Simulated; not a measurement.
## Optical response of BaTiO3

Wanted: where BaTiO3 starts to absorb, how strongly, and its refractive index. The cell comes from an older database entry, whose edges can differ from later determinations, mostly by under a per cent.

Program: an electronic-structure code. Level of theory: DFT, PBE, plane-wave PAW, default files, scalar-relativistic, independent-particle optical response without local fields. Results are calculated unless marked as measured.

The database entry behind the starting cell differs from later determinations by our own check (c/a about 0.6 % short), so it need not match the best structure at ambient conditions.

## 1. Set-up

It takes space group P4mm (No. 99, tetragonal). The conventional cell has a = 4.000 Å, b = 4.000 Å, c = 4.018 Å, α = 90.00°, β = 90.00°, γ = 90.00°. Nearest to Ba lie 12 O at 2.79 to 2.88 Å. Nearest to Ti lie 6 O at 1.89 to 2.13 Å. O has 2 Ti at 2.00 Å and 4 Ba at 2.79 to 2.88 Å nearest. O has 2 Ti at 1.89 to 2.13 Å and 4 Ba at 2.83 Å nearest. Farther neighbours and most contacts between anions are not listed.

## 2. Ground state and bands

The self-consistent density comes first; it also tells whether there is a gap, which decides the occupations and the need for a Drude term.

This step: DFT, PBE, plane-wave PAW, default files, scalar-relativistic, ground state.

Contents of input.yaml:

```yaml
crystal:
  lattice:
    - [3.9998, 0.0, 0.0]
    - [0.0, 3.9998, 0.0]
    - [0.0, 0.0, 4.018]
  atoms:
    - { symbol: Ba, position: [0.0, 0.0, 0.0] }
    - { symbol: Ti, position: [0.5, 0.5, 0.49] }
    - { symbol: O, position: [0.0, 0.5, 0.517] }
    - { symbol: O, position: [0.5, 0.0, 0.517] }
    - { symbol: O, position: [0.5, 0.5, 0.019] }
kpoints:
  mp_grid: { grid: [6, 6, 6] }
  band_path:
    path:
      - [[0.0, 0.0, 0.0], [0.0, 0.5, 0.0], [0.5, 0.5, 0.0], [0.0, 0.0, 0.0], [0.0, 0.0, 0.5], [0.0, 0.5, 0.5], [0.5, 0.5, 0.5], [0.0, 0.0, 0.5]]
      - [[0.0, 0.5, 0.0], [0.0, 0.5, 0.5]]
      - [[0.5, 0.5, 0.0], [0.5, 0.5, 0.5]]
    npoints: 5
scf:
  occupations: { method: fermi_dirac, width: 0.05 }
  n_extra_bands: 9
hamiltonian:
  xc: pbe
  pseudopotentials: { kind: paw }
output:
  forces: true
  stress: true
  populations: true
  write_bands: true
```

Launch:

```console
> dft run input.yaml --threads 4 --pin off --max-ram 8192MiB --backend cpu --events-out ev --progress --plain --runs-dir out
```

Numbers of over 12 decimals in the logs are rounded to 6 here.

Output:

```text
scf.n_extra_bands = 9 over 20 filled bands (N_el = 40.0): the run solves 29 bands
Engine: dft, x86_64-unknown-linux-gnu
Pseudopotentials: kind: paw
Pseudopotential: Ba, paw, valence charge 10, recommended cutoff 420 eV (normal), Ba.paw
Pseudopotential: Ti, paw, valence charge 12, recommended cutoff 420 eV (normal), Ti.paw
Pseudopotential: O, paw, valence charge 6, recommended cutoff 420 eV (normal), O.paw
Functional definition: PBE
  parameter kappa = 0.804
  parameter beta = 0.066725
  exchange = pbe_x(kappa = kappa, mu = beta*pi^2/3)
  correlation = pbe_c(beta = beta)
Crystal: 5 atoms, lattice volume = 64.282 Å³
Basis set: ecut = 420 eV, 1237 PW (Γ), exchange–correlation on 54×54×54 points (8 copies of the dense FFT grid, shifted against one another)
Bands: 29, of which v1, the nominal top of the filled ones, is band 20 counted from 1 (19 counted from 0)
Symmetry: 8 space group operations
Space group: P4mm (ITA 99), of the structure as read, at distance tolerance 4.0e-5 Å
k-points: 40 of 216 (time reversal used)
Non-local potential: Ba, projectors of the file, l = 0: 3, l = 1: 2, l = 2: 2, l = 3: 2
Non-local potential: Ti, projectors of the file, l = 0: 3, l = 1: 2, l = 2: 3, l = 3: 1
Non-local potential: O, projectors of the file, l = 0: 2, l = 1: 2, l = 2: 1
PAW form: soft (Blöchl's): semilocal exchange-correlation on the pseudo side does not see the compensation charge
PAW one-centre angular grid: Ba, 194 points (default); XC on 64 Gauss nodes
PAW one-centre angular grid: Ti, 590 points (default); XC on 64 Gauss nodes
PAW one-centre angular grid: O, 110 points (default); XC on 64 Gauss nodes
Initial density: superposition of atomic densities (neutral atoms: chi_scale 0, normalization atom), corrected by the library's trained network
Initial wavefunctions: pseudopotential atomic-orbital guess
Functional: x = pbe(κ = 0.804, μ = 0.219515), c = pbe(β = 0.066725)
SCF iter   1: F=—  HF=-10159.577783 eV  |F-HF|=—  |Δ(HF+E_count)|=         —  Δρ=1.58e-3  dr2=9.74e-4  ethr=1.77e-3  ⟨swp⟩=6.6  Hψ=5991  notcnv=0  defer=14
preconditioner: auto → Resta (q_TF=auto, 2.521 Å⁻¹)  ε∞=4.7  [insulator: Δε(μ)=1.818 eV  Ē_g=13.608 eV  σ=0.050 eV  W_gap=1.00  n_scr=18 (ndim 8)  ℏωp=26.2 eV  f_vac=0.000  D(μ)=0.00/eV (n_scr^D=0)  ε∞_Penn≈4.7]
SCF iter   2: F=—  HF=-10159.578157 eV  |F-HF|=—  |Δ(HF+E_count)|=   3.74e-4  Δρ=8.11e-4  dr2=2.85e-4  ethr=2.43e-6  ⟨swp⟩=2.0  Hψ=2142  notcnv=0  defer=53
SCF iter   3: F=—  HF=-10159.578300 eV  |F-HF|=—  |Δ(HF+E_count)|=   1.42e-4  Δρ=2.06e-4  dr2=2.69e-5  ethr=7.11e-7  ⟨swp⟩=2.7  Hψ=1611  notcnv=0  defer=53
SCF iter   4: F=—  HF=-10159.577572 eV  |F-HF|=—  |Δ(HF+E_count)|=   7.28e-4  Δρ=7.58e-5  dr2=5.23e-6  ethr=6.71e-8  ⟨swp⟩=2.0  Hψ=1803  notcnv=0  defer=53
SCF iter   5: F=—  HF=-10159.577571 eV  |F-HF|=—  |Δ(HF+E_count)|=   1.05e-6  Δρ=2.61e-5  dr2=1.24e-7  ethr=1.31e-8  ⟨swp⟩=2.4  Hψ=1607  notcnv=0  defer=53
SCF iter   6: F=-10159.577571 eV  HF=-10159.577571 eV  |F-HF|=1.24e-10  |Δ(HF+E_count)|=   1.07e-7  Δρ=3.03e-6  dr2=5.16e-9  ethr=2.50e-10  ⟨swp⟩=10.2  Hψ=6140  notcnv=0
SCF 1 converged in 6 iterations: F = -10159.577571 eV  dr2 = 5.16e-9
  greatest PAW one-centre occupation: 0.999 electrons in one spin orbital (limit 2), on the Ti atom at site 1 (counted from 0), in its partial waves of l = 0
NSCF: frozen V_eff on 48 k-points
SCF converged after 6 iterations
Free energy (F): -10159.577571 eV
Harris-Foulkes:  -10159.577571 eV  (|F-HF|=1.24e-10)
Internal energy: -10159.577571 eV  (E = F + TS)
E sigma→0 (E₀):  -10159.577571 eV
Fermi energy:    11.240579 eV
--- Per-component energies (eV) ---
  E_band       = -141.292407
  E_kinetic    = 970.190935
  E_local      = -2101.870576  (includes V_loc(G=0)·N_el)
  E_nonlocal   = 203.558823
  E_hartree    = 821.007569
  E_xc         = -491.545584
  E_vxc        = -546.243307  (∫ρ·V_xc dr)
  E_paw        = -6744.548215  (= ΣΔE_a)
  E_vpaw       = -308.951075  (= ΣTr[D̂ρ^β])
  E_aug_tail   = 0.007416  (compensation charges beyond the density's cutoff)
  E_ewald      = -2816.377938
  E_smearing   = -0.000000  (= −TS)
  E_closure    = -0.000000  (closes the sum)
  Σ components = -10159.577571   (vs F -10159.577571, Δ=0.00e0)
--- Forces (eV/Å), atoms counted from 1 ---
  atom   1  Ba     0.00000000     0.00000000     0.04195596
  atom   2  Ti    -0.00000000     0.00000000    -0.15147718
  atom   3  O     -0.00000000    -0.00000000    -0.10101082
  atom   4  O     -0.00000000     0.00000000    -0.10101082
  atom   5  O      0.00000000     0.00000000     0.31154676
  max |Σ_I F_I| component: 3.90e-6 eV/Å
--- Stress (GPa, compression-positive) ---
        2.133058       0.000000       0.000000
        0.000000       2.133058       0.000000
        0.000000       0.000000       3.018256
  P = ⅓ Tr σ = 2.4281 GPa (24.281 kbar)
--- Band table (eV; the first three rows and the last of 40) ---
  k-point 0: bands = [... 16 lower, 9.1492, 10.0357, 10.0503, 10.0503, 12.1381, 12.3491, 12.3491, 14.3308, ... 5 higher]
  k-point 1: bands = [... 16 lower, 8.9393, 9.4845, 9.9331, 9.9331, 12.1690, 12.7848, 12.7848, 14.3298, ... 5 higher]
  k-point 2: bands = [... 16 lower, 8.5742, 8.7124, 9.7284, 9.7284, 12.2325, 13.5425, 13.5425, 14.3302, ... 5 higher]
  k-point 39: bands = [... 16 lower, 7.9500, 10.2185, 10.2185, 10.3021, 14.5083, 14.5083, 14.5102, 16.9426, ... 5 higher]
--- Löwdin populations: 5 sites ---
  site symbol       q [e]
     0     Ba      8.2269
     1     Ti     10.7888
     2      O      6.8830
     3      O      6.8830
     4      O      6.8619
  spilling = 0.008910 (of n_electrons = 40.000000)
```

It took 2.9 s on 4 threads of Intel Xeon 6975P-C (Granite Rapids), shared host; peak memory 0.5 GiB; 10 s of CPU time.

The column dr2 measures how far the density is from self-consistency, as an energy; F and HF (Harris–Foulkes) agree once it is small.

Read-outs, printed or worked out from the files:

* free energy: -10159.5776 eV
* Fermi energy: 11.24 eV
* gap by band count: 1.836 eV
* electrons: 40
* symmetry operations: 8
* pressure: 2.428 GPa
* volume: 64.28 Å³
* gap on the path: 1.836 eV
* least direct gap on the path: 2.088 eV

There is a gap, 1.84 eV on the path, so no carriers' term is needed. The cell is left with a pressure of 2.4 GPa and forces up to 0.31 eV/Å, as it stands unrelaxed at this level.

Electronic bands along the path, in eV, zero at the Fermi level; v1 is the highest filled band, c1 the lowest empty one:

| point | v4 | v3 | v2 | v1 | c1 | c2 | c3 | c4 |
| --- | --- | --- | --- | --- | --- | --- | --- | --- |
| Γ | -2.09 | -1.21 | -1.19 | -1.19 | 0.90 | 1.11 | 1.11 | 3.09 |
| 0.60 of the way | -2.57 | -2.34 | -1.66 | -1.56 | 1.18 | 2.08 | 2.09 | 3.16 |
| X | -2.75 | -2.64 | -1.84 | -1.74 | 1.22 | 2.59 | 2.63 | 3.15 |
| 0.60 of the way | -2.46 | -2.21 | -2.01 | -1.25 | 2.12 | 2.64 | 2.82 | 3.79 |
| M | -2.67 | -1.87 | -1.87 | -0.99 | 2.65 | 2.65 | 3.05 | 3.81 |
| 0.60 of the way | -2.47 | -2.06 | -1.59 | -1.43 | 1.54 | 1.71 | 1.89 | 3.58 |
| Γ | -2.09 | -1.21 | -1.19 | -1.19 | 0.90 | 1.11 | 1.11 | 3.09 |
| 0.40 of the way | -2.38 | -1.93 | -1.35 | -1.35 | 0.94 | 1.70 | 1.70 | 3.09 |
| Z | -2.83 | -2.83 | -1.60 | -1.60 | 1.02 | 2.65 | 2.65 | 3.09 |
| 0.60 of the way | -2.33 | -2.16 | -1.97 | -1.33 | 2.12 | 2.67 | 2.81 | 3.83 |
| R | -2.63 | -1.80 | -1.79 | -1.07 | 2.62 | 2.67 | 3.04 | 3.93 |
| 0.60 of the way | -3.33 | -1.36 | -1.31 | -1.04 | 3.02 | 3.02 | 3.19 | 5.57 |
| A | -3.29 | -1.02 | -1.02 | -0.94 | 3.27 | 3.27 | 3.27 | 5.70 |
| 0.60 of the way | -2.77 | -1.92 | -1.74 | -1.73 | 2.05 | 2.72 | 2.75 | 4.47 |
| Z | -2.83 | -2.83 | -1.60 | -1.60 | 1.02 | 2.65 | 2.65 | 3.09 |
| jump to X | -2.75 | -2.64 | -1.84 | -1.74 | 1.22 | 2.59 | 2.63 | 3.15 |
| 0.60 of the way | -2.41 | -2.14 | -2.01 | -1.32 | 2.20 | 2.61 | 2.82 | 3.84 |
| R | -2.63 | -1.80 | -1.79 | -1.07 | 2.62 | 2.67 | 3.04 | 3.93 |
| jump to M | -2.67 | -1.87 | -1.87 | -0.99 | 2.65 | 2.65 | 3.05 | 3.81 |
| 0.40 of the way | -3.45 | -1.66 | -1.66 | -0.97 | 2.84 | 2.84 | 3.12 | 4.81 |
| A | -3.29 | -1.02 | -1.02 | -0.94 | 3.27 | 3.27 | 3.27 | 5.70 |

## 3. Spectrum

The spectrum is a sum over vertical transitions between filled and empty bands at the fixed density, so many empty bands are needed.

This step: DFT, PBE, plane-wave PAW, default files, scalar-relativistic, independent-particle optical response without local fields.

input.yaml, the sections that differ from step 2:

```yaml
kpoints:
  mp_grid: { grid: [6, 6, 6] }
scf:
  occupations: { method: fixed }
output:
  optics:
    e_range: [0, 14]
    de: 0.05
    sigma: 0.1
    nscf_kmesh: { grid: [6, 6, 6] }
    bands: { spectra_wanted_up_to: 14 }
# crystal, hamiltonian: as in step 2
```

Output:

```text
[...]
Crystal: 5 atoms, lattice volume = 64.282 Å³
Basis set: ecut = 420 eV, 1237 PW (Γ)
Bands: 25, of which v1, the nominal top of the filled ones, is band 20 counted from 1 (19 counted from 0)
Symmetry: 8 space group operations
[...]
k-points: 40 of 216 (time reversal used)
[...]
SCF iter   1: F=—  HF=-10159.577783 eV  |F-HF|=—  |Δ(HF+E_count)|=         —  Δρ=1.57e-3  dr2=9.48e-4  ethr=1.77e-3  ⟨swp⟩=4.3  Hψ=4219  notcnv=0  defer=74
[...]
SCF iter  10: F=-10159.578205 eV  HF=-10159.578205 eV  |F-HF|=3.64e-12  |Δ(HF+E_count)|=  1.82e-11  Δρ=4.47e-8  dr2=1.72e-12  ethr=1.00e-12  ⟨swp⟩=9.5  Hψ=4334  notcnv=0
SCF 1 converged in 10 iterations: F = -10159.578205 eV  dr2 = 1.72e-12
[...]
NSCF: frozen V_eff on 40 k-points
WARN: output.optics: on 15 of the rows wanted, those up to 14.000 eV, the energy-loss function is not bounded in the bands left out, and is left empty along some axis. In full: what the bands over the 44 summed would add to eps1, eps2 and the energy-loss function is held between a lower and an upper bound (22 Lanczos steps). eps1, eps2 and their loss function (loss_summed_bands) are given on every row as the summed b [...]
SCF converged after 10 iterations
Free energy (F): -10159.578205 eV
[...]
Internal energy: -10159.578205 eV  (E = F + TS)
E sigma→0 (E₀):  -10159.578205 eV
Fermi energy:    10.302115 eV
[...]
--- Band table (eV; the first three rows and the last of 40) ---
  k-point 0: bands = [... 16 lower, 9.1493, 10.0358, 10.0502, 10.0502, 12.1378, 12.3488, 12.3488, 14.3317, ... 1 higher]
  k-point 1: bands = [... 16 lower, 8.9394, 9.4846, 9.9331, 9.9331, 12.1687, 12.7845, 12.7845, 14.3308, ... 1 higher]
  k-point 2: bands = [... 16 lower, 8.5743, 8.7124, 9.7283, 9.7283, 12.2322, 13.5422, 13.5422, 14.3312, ... 1 higher]
  k-point 39: bands = [... 16 lower, 7.9500, 10.2186, 10.2186, 10.3021, 14.5080, 14.5080, 14.5099, 16.9427, ... 1 higher]
```

Run time: 26 s. Hardware: 4 threads; peak memory 1.1 GiB.

This step gave:

| Property | Result |
| --- | --- |
| electronic dielectric constant ε∞, mean over x, y and z (by symmetry where fewer were run) | 6.610 |
| absorption onset, first axis (α over 10⁴ cm⁻¹, or the direct gap if that lies higher) | 2.107 eV |
| main peak of Im epsilon, first axis | 4.114 eV |
| photocurrent from vertical transitions in a film 500 nm thick on a perfect mirror (two passes), AM1.5G, no front reflection, all carriers collected | 12.09 mA/cm² |
| least direct gap on the mesh | 2.088 eV |
| bands summed | 44 |
| spectra valid up to | 17.05 eV |
| program's estimate of the k-sum error in Im epsilon | 0.2 % |
| electrons in the f-sum | 22.09 |

Table of Im ε by photon energy; read off at these points:

| photon energy (eV) | E ∥ x or y | E ∥ z |
| --- | --- | --- |
| 1.750 | 0 | 0 |
| 2.000 | 0.0383 | 1.1e-5 |
| 2.250 | 0.831 | 0.0841 |
| 2.500 | 2.16 | 0.748 |
| 2.750 | 3.39 | 1.50 |
| 3.000 | 4.09 | 2.80 |
| 3.250 | 4.77 | 3.34 |
| 3.500 | 6.15 | 5.73 |
| 3.750 | 7.25 | 7.17 |
| 4.000 | 9.13 | 9.01 |
| 4.100 | 9.79 | 10.2 |
| 4.150 | 9.73 | 10.4 |
| 4.250 | 9.39 | 9.87 |
| 4.500 | 6.35 | 7.80 |
| 4.750 | 4.26 | 4.55 |
| 5.000 | 3.88 | 4.59 |
| 5.250 | 3.12 | 3.66 |
| 5.500 | 2.83 | 3.28 |
| 5.750 | 2.80 | 3.25 |
| 6.000 | 2.77 | 3.01 |
| 6.250 | 2.68 | 2.80 |
| 6.500 | 3.87 | 4.23 |
| 6.750 | 4.26 | 4.25 |
| 6.900 | 4.83 | 4.71 |
| 7.000 | 4.68 | 4.94 |
| 7.250 | 4.21 | 4.59 |
| 7.500 | 4.01 | 4.06 |
| 7.750 | 3.41 | 3.68 |
| 8.000 | 3.74 | 4.00 |
| 8.250 | 4.38 | 4.76 |
| 8.500 | 5.00 | 5.32 |
| 8.750 | 5.29 | 5.36 |
| 8.850 | 5.41 | 5.27 |
| 9.000 | 5.02 | 5.12 |
| 9.250 | 4.30 | 4.58 |
| 9.500 | 3.98 | 4.36 |
| 9.750 | 4.19 | 4.32 |
| 10.000 | 4.70 | 4.48 |
| 10.250 | 4.49 | 4.19 |
| 10.500 | 4.62 | 4.42 |
| 10.750 | 3.17 | 3.11 |
| 11.000 | 3.69 | 3.70 |
| 11.250 | 3.06 | 3.01 |
| 11.500 | 2.79 | 2.80 |
| 11.750 | 3.09 | 2.91 |
| 12.000 | 2.67 | 2.79 |
| 12.250 | 1.87 | 1.93 |
| 12.500 | 1.38 | 1.39 |
| 12.750 | 1.23 | 1.22 |
| 13.000 | 1.17 | 1.17 |

Re ε against photon energy:

| photon energy (eV) | E ∥ x or y | E ∥ z |
| --- | --- | --- |
| 0.0 | 6.68 | 6.46 |
| 0.5 | 6.75 | 6.52 |
| 1.0 | 6.96 | 6.69 |
| 1.5 | 7.41 | 7.02 |
| 2.0 | 8.53 | 7.67 |
| 2.5 | 9.93 | 9.07 |
| 3.0 | 9.03 | 9.92 |
| 3.5 | 8.79 | 10.4 |
| 4.0 | 6.74 | 8.15 |
| 4.5 | -0.230 | 0.428 |
| 5.0 | 1.84 | 2.07 |
| 5.5 | 2.75 | 2.79 |
| 6.0 | 3.40 | 3.04 |
| 6.5 | 4.35 | 3.96 |
| 7.0 | 3.02 | 3.42 |
| 7.5 | 2.42 | 2.24 |
| 8.0 | 3.38 | 3.31 |
| 8.5 | 2.85 | 2.60 |
| 9.0 | 1.31 | 1.45 |
| 9.5 | 1.38 | 1.09 |
| 10.0 | 1.14 | 0.645 |
| 10.5 | -0.107 | -0.0863 |
| 11.0 | 0.0233 | -0.0565 |
| 11.5 | -0.112 | -0.160 |
| 12.0 | -0.914 | -0.872 |
| 12.5 | -0.502 | -0.593 |
| 13.0 | 0.0522 | -0.0251 |

Values under 1 per cm are given as 1. Absorption coefficient against photon energy:

| photon energy (eV) | E ∥ x or y (1/cm) | E ∥ z (1/cm) |
| --- | --- | --- |
| 0.000 | 1 | 1 |
| 0.500 | 1 | 1 |
| 1.000 | 1 | 1 |
| 1.500 | 1 | 1 |
| 2.000 | 1328 | 1 |
| 2.500 | 86196 | 31424 |
| 3.000 | 2.0e5 | 1.3e5 |
| 3.500 | 3.5e5 | 3.0e5 |
| 4.000 | 6.2e5 | 5.7e5 |
| 4.500 | 8.3e5 | 8.8e5 |
| 5.000 | 5.6e5 | 6.2e5 |
| 5.500 | 4.3e5 | 4.9e5 |
| 6.000 | 4.3e5 | 4.8e5 |
| 6.500 | 5.7e5 | 6.3e5 |
| 7.000 | 8.0e5 | 8.1e5 |
| 7.500 | 8.1e5 | 8.3e5 |
| 8.000 | 7.4e5 | 7.9e5 |
| 8.500 | 1.0e6 | 1.1e6 |
| 9.000 | 1.3e6 | 1.3e6 |
| 9.500 | 1.1e6 | 1.3e6 |
| 10.000 | 1.4e6 | 1.4e6 |
| 10.500 | 1.6e6 | 1.6e6 |
| 11.000 | 1.5e6 | 1.5e6 |
| 11.500 | 1.4e6 | 1.4e6 |
| 12.000 | 1.7e6 | 1.7e6 |
| 12.500 | 1.3e6 | 1.3e6 |
| 13.000 | 9.9e5 | 1.0e6 |

(Continued in part 2 of 2.)

[Logs are printed without paths, hosts, clocks, repeated set-up lines and the standing remarks that a program may print on its own settings, such as how far it seeks lower states.]

[Hosts, paths, dates, database ids (printed as entryN), source tags and the programs' standing remarks are cut or masked in the printed files.]
